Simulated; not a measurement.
# LiMnO2: which magnetic order is lowest

Aim: find out whether LiMnO2 carries moments, and which collinear order costs least.

Program: an electronic-structure code. Level of theory: PBEsol; plane-wave spin-polarised DFT, collinear, default PAW files, self-consistent single point. Results are calculated unless marked as measured.

In doubt: warnings of the run leave room for a lower electronic state (step 4), so energies may not be the lowest and differences between runs may mislead.

### 1. The structure

It takes space group P1 (No. 1, triclinic). The conventional cell has a = 2.816 Å, b = 3.111 Å, c = 5.066 Å, α = 93.25°, β = 90.09°, γ = 116.64°. Li has 4 O at 1.86 to 2.05 Å nearest. Nearest to Mn lie 5 O at 1.89 to 2.19 Å. Nearest to O lie 2 Mn at 1.95 Å and 3 Li at 2.00 to 2.05 Å. Nearest to O lie 1 Li at 1.86 Å and 3 Mn at 1.89 to 2.19 Å. Farther neighbours and most contacts between anions are not listed.

### 2. Start 1: ferro ++

A self-consistent run from these starting moments shows which magnetic state they lead to.

All moments start parallel, the simplest order.

Input file input.yaml:

```yaml
crystal:
  lattice:
    - [3.1227111653, 0.0, 0.0]
    - [0.5607917636, 5.0149315831, 0.0]
    - [0.2940161277, 0.1408927331, 5.0551747747]
  atoms:
    - { symbol: Li, position: [0.48738756, 0.16280374, 0.58390454] }
    - { symbol: Li, position: [0.98736572, 0.66280986, 0.58390622] }
    - { symbol: Mn, position: [0.52438948, 0.50738643, 0.0240855], spin: 4.5 }
    - { symbol: Mn, position: [0.02439315, 0.00739396, 0.02409035], spin: 4.5 }
    - { symbol: O, position: [0.95208254, 0.31658539, 0.78349191] }
    - { symbol: O, position: [0.45207635, 0.81658997, 0.78349125] }
    - { symbol: O, position: [0.53619772, 0.17986435, 0.21712689] }
    - { symbol: O, position: [0.03621247, 0.67986429, 0.21710535] }
magnetization:
  spin_polarized: true
kpoints:
  mp_grid: { grid: [10, 6, 6] }
hamiltonian:
  xc: pbesol
scf:
  occupations: { method: fermi_dirac, width: 0.02 }
checkpoint:
  write: ground.run
  compress: false
  write_wavefunctions: false
  write_every: 100000
output:
  write_density: true
  write_potential: true
  elf: true
  volumetric_format: npy
```

On the command line:

```bash
> dft run input.yaml --threads 4 --pin off --max-ram 8192MiB --backend cpu --events-out ev --progress --plain --runs-dir out
```

Numbers of over 12 decimals in the logs are rounded to 6 here.

The log of the run:

```text
Engine: dft, aarch64-unknown-linux-gnu
Pseudopotentials: kind: paw
Pseudopotential: Li, paw, valence charge 3, recommended cutoff 420 eV (normal), Li.paw
Pseudopotential: Mn, paw, valence charge 15, recommended cutoff 420 eV (normal), Mn.paw
Pseudopotential: O, paw, valence charge 6, recommended cutoff 420 eV (normal), O.paw
Functional definition: PBEsol
  exchange = pbesol_x
  correlation = pbesol_c
Crystal: 8 atoms, lattice volume = 79.165 Å³
Basis set: ecut = 420 eV, 1545 PW (Γ)
Bands: 43, of which v1, the nominal top of the filled ones, is band 30 counted from 1 (29 counted from 0)
Symmetry: 1 space group operations
Space group: P1 (ITA 1), of the structure as read, at distance tolerance 4.3e-5 Å
Magnetic group: BNS 1.1 (UNI 1), of the structure as read, at distance tolerance 4.3e-5 Å
k-points: 184 of 360 (time reversal used)
Non-local potential: Li, projectors of the file, l = 0: 3, l = 1: 2, l = 2: 1
Non-local potential: Mn, projectors of the file, l = 0: 3, l = 1: 2, l = 2: 3, l = 3: 1
Non-local potential: O, projectors of the file, l = 0: 2, l = 1: 2, l = 2: 1
PAW form: soft (Blöchl's): semilocal exchange-correlation on the pseudo side does not see the compensation charge
PAW frozen core: Mn, regenerated for the run's functional, and the local potential with it (the file was generated under x = pbe(κ = 0.804, μ = 0.219515), c = pbe(β = 0.066725))
PAW frozen core: O, regenerated for the run's functional, and the local potential with it (the file was generated under x = pbe(κ = 0.804, μ = 0.219515), c = pbe(β = 0.066725))
PAW one-centre angular grid: Li, 110 points (default); XC on 64 Gauss nodes
PAW one-centre angular grid: Mn, 590 points (default); XC on 64 Gauss nodes
PAW one-centre angular grid: O, 110 points (default); XC on 64 Gauss nodes
Initial density: superposition of atomic densities (chi_scale 0.1, normalization cell, long waves kept (reshape's long-wave potential 0.14 eV rms))
Starting moments: Σ|m| = 9 μB on 2 of 8 sites
Initial wavefunctions: pseudopotential atomic-orbital guess
Functional: x = pbesol(κ = 0.804, μ = 0.123457), c = pbesol(β = 0.046)
SCF iter   1: F=—  HF=-10391.827162 eV  |F-HF|=—  |Δ(HF+E_count)|=         —  Δρ=8.31e-2 (↑6.98e-2 ↓8.31e-2)  dr2=1.39e1  dr2_m=6.56e-1  M=7.983 μB ∫|m|=8.091 μB  β_m=0.30  ethr=3.10e-3  ⟨swp⟩=6.1  Hψ=57764  notcnv=0  defer=1
Mixer restart at iter 1: flushing history
preconditioner: auto → Kerker (q_TF=auto, 2.605 Å⁻¹)  [metal: Δε(μ)=0.039 eV  Ē_g=12.141 eV  σ=0.020 eV  W_gap=0.45  n_scr=24 (ndim 8)  ℏωp=26.4 eV  f_vac=0.000  D(μ)=0.52/eV (n_scr^D=0)]
spin=Collinear: Kerker preconditioning applied to the charge; magnetization (m = ρ↑ − ρ↓) channel mixes plain (no charge-response kernel on spin).
SCF iter   2: F=—  HF=-10391.434209 eV  |F-HF|=—  |Δ(HF+E_count)|=   3.93e-1  Δρ=4.34e-2 (↑3.57e-2 ↓4.34e-2)  dr2=3.24e0  dr2_m=4.48e-1  M=8.000 μB ∫|m|=8.082 μB  β_m=0.41  ethr=3.10e-3  ⟨swp⟩=3.0  Hψ=34301  notcnv=0  defer=1913
preconditioner: auto → Resta (q_TF=auto, 2.605 Å⁻¹)  ε∞=5.5  [insulator: Δε(μ)=0.361 eV  Ē_g=12.403 eV  σ=0.020 eV  W_gap=1.00  n_scr=24 (ndim 8)  ℏωp=26.4 eV  f_vac=0.000  D(μ)=0.00/eV (n_scr^D=0)  ε∞_Penn≈5.5]
spin=Collinear: Resta preconditioning applied to the charge; magnetization (m = ρ↑ − ρ↓) channel mixes plain (no charge-response kernel on spin).
SCF iter   3: F=—  HF=-10391.293592 eV  |F-HF|=—  |Δ(HF+E_count)|=   1.41e-1  Δρ=1.95e-2 (↑1.83e-2 ↓1.95e-2)  dr2=7.03e-1  dr2_m=1.49e-1  M=8.000 μB ∫|m|=8.061 μB  β_m=0.63  ethr=3.10e-3  ⟨swp⟩=2.7  Hψ=26679  notcnv=0  defer=1929
SCF iter   4: F=—  HF=-10391.171575 eV  |F-HF|=—  |Δ(HF+E_count)|=   1.22e-1  Δρ=7.34e-3 (↑7.34e-3 ↓5.77e-3)  dr2=1.10e-1  dr2_m=1.34e-3  M=8.000 μB ∫|m|=8.047 μB  β_m=0.66  ethr=1.17e-3  ⟨swp⟩=2.7  Hψ=27811  notcnv=0  defer=1895
SCF iter   5: F=—  HF=-10391.178654 eV  |F-HF|=—  |Δ(HF+E_count)|=         —  Δρ=3.48e-3 (↑3.36e-3 ↓3.48e-3)  dr2=3.18e-2  dr2_m=1.98e-4  M=8.000 μB ∫|m|=8.048 μB  β_m=0.66  ethr=1.83e-4  ⟨swp⟩=2.4  Hψ=26243  notcnv=0  defer=1896
Mixer restart at iter 5: flushing history
SCF iter   6: F=—  HF=-10391.182841 eV  |F-HF|=—  |Δ(HF+E_count)|=   4.19e-3  Δρ=1.67e-3 (↑1.67e-3 ↓1.16e-3)  dr2=4.81e-3  dr2_m=5.05e-4  M=8.000 μB ∫|m|=8.050 μB  β_m=0.67  ethr=5.29e-5  ⟨swp⟩=2.9  Hψ=26159  notcnv=0  defer=1896
SCF iter   7: F=—  HF=-10391.184619 eV  |F-HF|=—  |Δ(HF+E_count)|=   1.78e-3  Δρ=7.29e-4 (↑6.67e-4 ↓7.29e-4)  dr2=1.97e-3  dr2_m=8.11e-6  M=8.000 μB ∫|m|=8.049 μB  β_m=0.76  ethr=8.01e-6  ⟨swp⟩=2.3  Hψ=28401  notcnv=0  defer=1896
SCF iter   8: F=—  HF=-10391.185657 eV  |F-HF|=—  |Δ(HF+E_count)|=   1.04e-3  Δρ=3.81e-4 (↑3.81e-4 ↓2.75e-4)  dr2=4.14e-4  dr2_m=4.30e-6  M=8.000 μB ∫|m|=8.049 μB  β_m=0.78  ethr=3.28e-6  ⟨swp⟩=2.0  Hψ=24596  notcnv=0  defer=1896
[...]
Mixer restart at iter 11: flushing history
SCF iter  12: F=—  HF=-10391.723508 eV  |F-HF|=—  |Δ(HF+E_count)|=    1.15e1  Δρ=3.36e-2 (↑4.55e-3 ↓3.36e-2)  dr2=8.46e-1  dr2_m=1.69e-1  M=-0.000 μB ∫|m|=7.507 μB  β_m=0.95  ethr=8.33e-5  ⟨swp⟩=4.6  Hψ=40600  notcnv=0  defer=1894
SCF iter  13: F=—  HF=-10391.799990 eV  |F-HF|=—  |Δ(HF+E_count)|=   7.65e-2  Δρ=3.32e-2 (↑1.76e-2 ↓3.32e-2)  dr2=1.51e0  dr2_m=5.39e-2  M=0.000 μB ∫|m|=7.444 μB  β_m=0.64  ethr=8.33e-5  ⟨swp⟩=4.3  Hψ=42979  notcnv=0  defer=2180
SCF iter  14: F=—  HF=-10391.462545 eV  |F-HF|=—  |Δ(HF+E_count)|=   3.37e-1  Δρ=4.79e-3 (↑4.79e-3 ↓1.31e-3)  dr2=1.57e-2  dr2_m=4.48e-3  M=0.000 μB ∫|m|=7.524 μB  β_m=0.85  ethr=8.33e-5  ⟨swp⟩=4.5  Hψ=36695  notcnv=0  defer=2165
SCF iter  15: F=—  HF=-10391.467772 eV  |F-HF|=—  |Δ(HF+E_count)|=   5.23e-3  Δρ=2.90e-3 (↑2.90e-3 ↓1.57e-3)  dr2=1.09e-2  dr2_m=4.46e-4  M=0.000 μB ∫|m|=7.548 μB  β_m=0.69  ethr=2.62e-5  ⟨swp⟩=3.0  Hψ=33680  notcnv=0  defer=2215
SCF iter  16: F=—  HF=-10391.464309 eV  |F-HF|=—  |Δ(HF+E_count)|=   3.46e-3  Δρ=7.77e-4 (↑7.77e-4 ↓5.15e-4)  dr2=2.90e-4  dr2_m=2.20e-4  M=-0.000 μB ∫|m|=7.546 μB  β_m=0.67  ethr=1.82e-5  ⟨swp⟩=2.7  Hψ=30679  notcnv=0  defer=2404
SCF iter  17: F=—  HF=-10391.464356 eV  |F-HF|=—  |Δ(HF+E_count)|=   4.67e-5  Δρ=8.62e-5 (↑8.62e-5 ↓7.85e-5)  dr2=2.31e-5  dr2_m=1.20e-6  M=0.000 μB ∫|m|=7.543 μB  β_m=0.75  ethr=4.83e-7  ⟨swp⟩=2.4  Hψ=27939  notcnv=0  defer=2404
SCF iter  18: F=—  HF=-10391.464355 eV  |F-HF|=—  |Δ(HF+E_count)|=   5.87e-7  Δρ=6.00e-5 (↑3.34e-5 ↓6.00e-5)  dr2=5.15e-6  dr2_m=2.52e-7  M=-0.000 μB ∫|m|=7.543 μB  β_m=0.87  ethr=3.84e-8  ⟨swp⟩=2.9  Hψ=25397  notcnv=0  defer=2404
SCF iter  19: F=—  HF=-10391.464357 eV  |F-HF|=—  |Δ(HF+E_count)|=   1.69e-6  Δρ=6.40e-6 (↑6.40e-6 ↓5.59e-6)  dr2=9.32e-8  dr2_m=3.04e-9  M=0.000 μB ∫|m|=7.543 μB  β_m=0.88  ethr=8.59e-9  ⟨swp⟩=2.4  Hψ=26556  notcnv=0  defer=2404
SCF iter  20: F=-10391.464357 eV  HF=-10391.464357 eV  |F-HF|=4.94e-8  |Δ(HF+E_count)|=   2.93e-8  Δρ=4.01e-6 (↑4.01e-6 ↓3.95e-6)  dr2=6.00e-8  dr2_m=3.58e-10  M=0.000 μB ∫|m|=7.543 μB  ethr=1.55e-10  ⟨swp⟩=8.9  Hψ=67719  notcnv=0
SCF 1 converged in 20 iterations: F = -10391.464357 eV  dr2 = 6.00e-8
  greatest PAW one-centre occupation: 1.002 electrons in one spin orbital (limit 2), on the Mn atom at site 3 (counted from 0), in its partial waves of l = 1
WARN: the starting moments were not kept: 1 of 2 ended reversed and 1 kept their direction, counting a site from 0.1 μB. The largest reversed, site 3 (counted from 0, in the order of the report's site_moments_mub), started with +4.5 μB and closes at -3.0e0 μB in its sphere. The net magnetisation is 0.0e0 μB in size, at most 0.1 of the 9 μB that the starting moments add up to as vectors. The SCF closed on another magn [...]
SCF converged after 20 iterations
Magnetization: 0.0000 μB (30.0000 up, 30.0000 down)
Absolute magnetization: 7.5585 μB (∫|ρ↑−ρ↓|, with the PAW one-centre terms)
Spin contamination: 3.8037 ħ² per cell (⟨S²⟩ above its minimum at these occupations)
Per-site moments (μB) at R_I (Å): [(2.8349954230830822e-5, 0.765280), (-2.85910159187504e-5, 0.765330), (3.003382, 0.779353), (-3.003351, 0.779339), (0.045888, 0.803558), (-0.045884, 0.803572), (-0.052531, 0.765280), (0.052541, 0.765330)]
Free energy (F): -10391.464357 eV
Harris-Foulkes:  -10391.464357 eV  (|F-HF|=4.94e-8)
Internal energy: -10391.464357 eV  (E = F + TS)
E sigma→0 (E₀):  -10391.464357 eV
Fermi energy:    9.178365 eV
--- Per-component energies (eV) ---
  E_band       = -816.777636
  E_kinetic    = 1343.912697
  E_local      = -7041.200986  (includes V_loc(G=0)·N_el)
  E_nonlocal   = 619.171732
  E_hartree    = 2854.964123
  E_xc         = -537.070216
  E_vxc        = -689.981288  (∫ρ·V_xc dr)
  E_paw        = -3189.218187  (= ΣΔE_a)
  E_vpaw       = -758.621860  (= ΣTr[D̂ρ^β])
  E_aug_tail   = 0.009782  (compensation charges beyond the density's cutoff)
  E_ewald      = -4442.513754
  E_core_change = 0.480452  (= ΣΔE_core)
  E_smearing   = -0.000000  (= −TS)
  E_closure    = 0.000000  (closes the sum)
  Σ components = -10391.464357   (vs F -10391.464357, Δ=0.00e0)
--- Band table (eV; the first three rows and the last of 368) ---
  k-point 0 ↑: bands = [... 26 lower, 6.8789, 7.0457, 7.2883, 8.4946, 9.9896, 10.3460, 10.4567, 10.8243, ... 9 higher]
  k-point 1 ↑: bands = [... 26 lower, 6.8779, 7.0836, 7.2878, 8.4910, 10.0116, 10.3522, 10.4639, 10.8214, ... 9 higher]
  k-point 2 ↑: bands = [... 26 lower, 6.8769, 7.1235, 7.2875, 8.4812, 10.0509, 10.3744, 10.4782, 10.8128, ... 9 higher]
  k-point 183 ↓: bands = [... 26 lower, 6.9503, 7.0355, 7.2216, 8.3688, 10.2449, 10.3338, 10.5768, 10.7408, ... 9 higher]
```

Wall time 65 s (4 threads of Arm Neoverse V2, shared host); peak memory 1.4 GiB; 4.2 min of CPU time.

Site moment by atom:

```
atom  site moment (μB)
 Li1              0.00
 Li2              0.00
 Mn3              3.00
 Mn4             -3.00
  O5              0.05
  O6             -0.05
  O7             -0.05
  O8              0.05
```

The run ends antiferromagnetic, with moments up to 3.00 μB; some typed moments turned over.

Spin density in the bc plane at fractional x = 0.487, with atoms of Li and Mn and O within 0.2 Å of it.

Ten even steps from '_' (-0.2 e/Å³) to '@' (5.9 e/Å³), each cell a mean:
```
____________::==..__________
______________..____________
____________________________
____________________________
____________________________
____________________________
____________________________
____________________________
____________________________
____________________________
____________________________
______________..____________
____________--++::__________
__________..++@@==..________
```
Columns run along b (5.0 Å), rows up along c (5.1 Å). Atoms in or near the plane, at fractional coordinates: Li at (0.16, 0.58), Mn at (0.51, 0.02), O at (0.82, 0.78), O at (0.18, 0.22).

Valence density in the bc plane at fractional x = 0.487, with atoms of Li and Mn and O within 0.2 Å of it. It is the smooth field of the valence electrons, not physical close to the nuclei.

Ten steps, logarithmic in the rise over the least value, from '0' (0 e/Å³) to '9' (23 e/Å³), each cell a mean:
```
10001378632321
10000134334553
10000011136764
10100000135663
13530000013442
15751000001111
03540000000000
01110000000000
12331000000000
24653100000000
25764211100000
25664345310000
13443478731000
11112589841111
```
Columns run along b (5.0 Å), rows up along c (5.1 Å). Atoms in or near the plane, at fractional coordinates: Li at (0.16, 0.58), Mn at (0.51, 0.02), O at (0.82, 0.78), O at (0.18, 0.22).

ELF in the bc plane at fractional x = 0.487, with atoms of Li and Mn and O within 0.2 Å of it. It is the smooth field of the valence electrons, not physical close to the nuclei.

Ten even steps from '0' (0.12 × 1e-1) to '9' (9.78 × 1e-1), each cell a mean:
```
10000257424663
30000123147777
40000111267468
40000000277678
13630000268887
07981000035663
03740000001220
01111000000000
47776300000000
68887410000001
68567411100001
57677234210001
36774267520000
12331378731211
```
Columns run along b (5.0 Å), rows up along c (5.1 Å). Atoms in or near the plane, at fractional coordinates: Li at (0.16, 0.58), Mn at (0.51, 0.02), O at (0.82, 0.78), O at (0.18, 0.22).

### 3. Order 2, typed as antiferro +−

Now an order with opposed moments, at the same cutoff and smearing.

Edit input.yaml of step 2 so:

```diff
@@ -9,3 +9,3 @@
     - { symbol: Mn, position: [0.52438948, 0.50738643, 0.0240855], spin: 4.5 }
-    - { symbol: Mn, position: [0.02439315, 0.00739396, 0.02409035], spin: 4.5 }
+    - { symbol: Mn, position: [0.02439315, 0.00739396, 0.02409035], spin: -4.5 }
     - { symbol: O, position: [0.95208254, 0.31658539, 0.78349191] }
@@ -27,6 +27 @@
   write_every: 100000
-output:
-  write_density: true
-  write_potential: true
-  elf: true
-  volumetric_format: npy
```

The log of the run:

```text
[...]
Crystal: 8 atoms, lattice volume = 79.165 Å³
Basis set: ecut = 420 eV, 1545 PW (Γ)
Bands: 43, of which v1, the nominal top of the filled ones, is band 30 counted from 1 (29 counted from 0)
Symmetry: 1 space group operations
[...]
k-points: 184 of 360 (time reversal used)
[...]
Starting moments: Σ|m| = 9 μB on 2 of 8 sites
Starting magnetic order: compensated ferrimagnet; no operation exchanges its spin sublattices
[...]
SCF iter   1: F=—  HF=-10391.973173 eV  |F-HF|=—  |Δ(HF+E_count)|=         —  Δρ=8.11e-2 (↑8.11e-2 ↓8.11e-2)  dr2=1.50e1  dr2_m=9.01e-1  M=-0.000 μB ∫|m|=7.479 μB  β_m=0.30  ethr=3.10e-3  ⟨swp⟩=6.0  Hψ=56885  notcnv=0  defer=130
[...]
SCF iter  12: F=-10391.464357 eV  HF=-10391.464357 eV  |F-HF|=9.64e-9  |Δ(HF+E_count)|=  6.62e-10  Δρ=2.02e-6 (↑2.02e-6 ↓1.85e-6)  dr2=1.09e-8  dr2_m=8.42e-11  M=0.000 μB ∫|m|=7.543 μB  ethr=4.67e-11  ⟨swp⟩=1.0  Hψ=42767  notcnv=0
SCF 1 converged in 12 iterations: F = -10391.464357 eV  dr2 = 1.09e-8
[...]
SCF converged after 12 iterations
Magnetization: 0.0000 μB (30.0000 up, 30.0000 down)
Absolute magnetization: 7.5585 μB (∫|ρ↑−ρ↓|, with the PAW one-centre terms)
[...]
Per-site moments (μB) at R_I (Å): [(2.829216775280245e-5, 0.765280), (-2.862823409213787e-5, 0.765330), (3.003384, 0.779353), (-3.003348, 0.779339), (0.045886, 0.803558), (-0.045886, 0.803572), (-0.052534, 0.765280), (0.052539, 0.765330)]
Free energy (F): -10391.464357 eV
[...]
Internal energy: -10391.464357 eV  (E = F + TS)
E sigma→0 (E₀):  -10391.464357 eV
Fermi energy:    9.178335 eV
[...]
```

Elapsed: 32 s, on 4 threads; peak memory 1.1 GiB; 2.1 min of CPU time.

Site moment by atom:

```
atom  site moment (μB)
 Li1              0.00
 Li2              0.00
 Mn3              3.00
 Mn4             -3.00
  O5              0.05
  O6             -0.05
  O7             -0.05
  O8              0.05
```

The run ends antiferromagnetic, with moments up to 3.00 μB.

### 4. Start 3: antiferro q=(1/2,0,1/2) +−+−

Wavevectors q are in fractions of the reciprocal vectors of the first cell as typed.

The cell is doubled to 16 atoms to hold this order.

Input file input.yaml:

```yaml
crystal:
  lattice:
    - [6.2454223306, 0.0, 0.0]
    - [0.5607917636, 5.0149315831, 0.0]
    - [3.416727293, 0.1408927331, 5.0551747747]
  atoms:
    - { symbol: Li, position: [0.95174151, 0.16280374, 0.58390454] }
    - { symbol: Li, position: [0.45174151, 0.16280374, 0.58390454] }
    - { symbol: Li, position: [0.20172975, 0.66280986, 0.58390622] }
    - { symbol: Li, position: [0.70172975, 0.66280986, 0.58390622] }
    - { symbol: Mn, position: [0.25015199, 0.50738643, 0.0240855], spin: 4.5 }
    - { symbol: Mn, position: [0.75015199, 0.50738643, 0.0240855], spin: -4.5 }
    - { symbol: Mn, position: [0.0001514, 0.00739396, 0.02409035], spin: 4.5 }
    - { symbol: Mn, position: [0.5001514, 0.00739396, 0.02409035], spin: -4.5 }
    - { symbol: O, position: [0.084295315, 0.31658539, 0.78349191] }
    - { symbol: O, position: [0.584295315, 0.31658539, 0.78349191] }
    - { symbol: O, position: [0.83429255, 0.81658997, 0.78349125] }
    - { symbol: O, position: [0.33429255, 0.81658997, 0.78349125] }
    - { symbol: O, position: [0.159535415, 0.17986435, 0.21712689] }
    - { symbol: O, position: [0.659535415, 0.17986435, 0.21712689] }
    - { symbol: O, position: [0.90955356, 0.67986429, 0.21710535] }
    - { symbol: O, position: [0.40955356, 0.67986429, 0.21710535] }
magnetization:
  spin_polarized: true
kpoints:
  mp_grid: { grid: [6, 6, 6] }
hamiltonian:
  xc: pbesol
scf:
  occupations: { method: fermi_dirac, width: 0.02 }
checkpoint:
  write: ground.run
  compress: false
  write_wavefunctions: false
  write_every: 100000
```

The log of the run:

```text
[...]
Crystal: 16 atoms, lattice volume = 158.330 Å³
Basis set: ecut = 420 eV, 3091 PW (Γ)
Bands: 85, of which v1, the nominal top of the filled ones, is band 60 counted from 1 (59 counted from 0)
Symmetry: 1 space group operations
[...]
k-points: 112 of 216 (time reversal used)
[...]
Starting moments: Σ|m| = 18 μB on 4 of 16 sites
[...]
Free energy (F): -20782.800130 eV
[...]
Internal energy: -20782.800130 eV  (E = F + TS)
E sigma→0 (E₀):  -20782.800130 eV
Fermi energy:    9.196915 eV
[...]
[key lines of the parts left out:]
SCF converged after 13 iterations
Magnetization: 0.0000 μB (60.0000 up, 60.0000 down)
```

Elapsed: 90 s, on 4 threads; peak memory 2.2 GiB; 6 min of CPU time.

Site moment by atom:

```
atom  site moment (μB)
 Li1              0.00
 Li2              0.00
 Li3              0.00
 Li4              0.00
 Mn5              3.02
 Mn6             -3.02
 Mn7              3.01
 Mn8             -3.01
  O9              0.04
 O10             -0.04
 O11             -0.02
 O12              0.02
 O13              0.06
 O14             -0.06
 O15              0.00
 O16              0.00
```

The run ends antiferromagnetic, with moments up to 3.02 μB, 8.04 meV an atom above the first run in free energy.

(Part 1 of 2 ends here.)

[Logs and program files are shortened in this print: banners, set-up blocks, solver, clock and traceback lines can be left out without a mark of their own.]

[Logs are printed without paths, hosts, clocks, repeated set-up lines and the standing remarks that a program may print on its own settings, such as how far it seeks lower states.]

[Hosts, paths, dates, database ids (printed as entryN), source tags and the programs' standing remarks are cut or masked in the printed files.]

[Where a cell is said to come from a database of computed structures, the database is the Materials Project.]
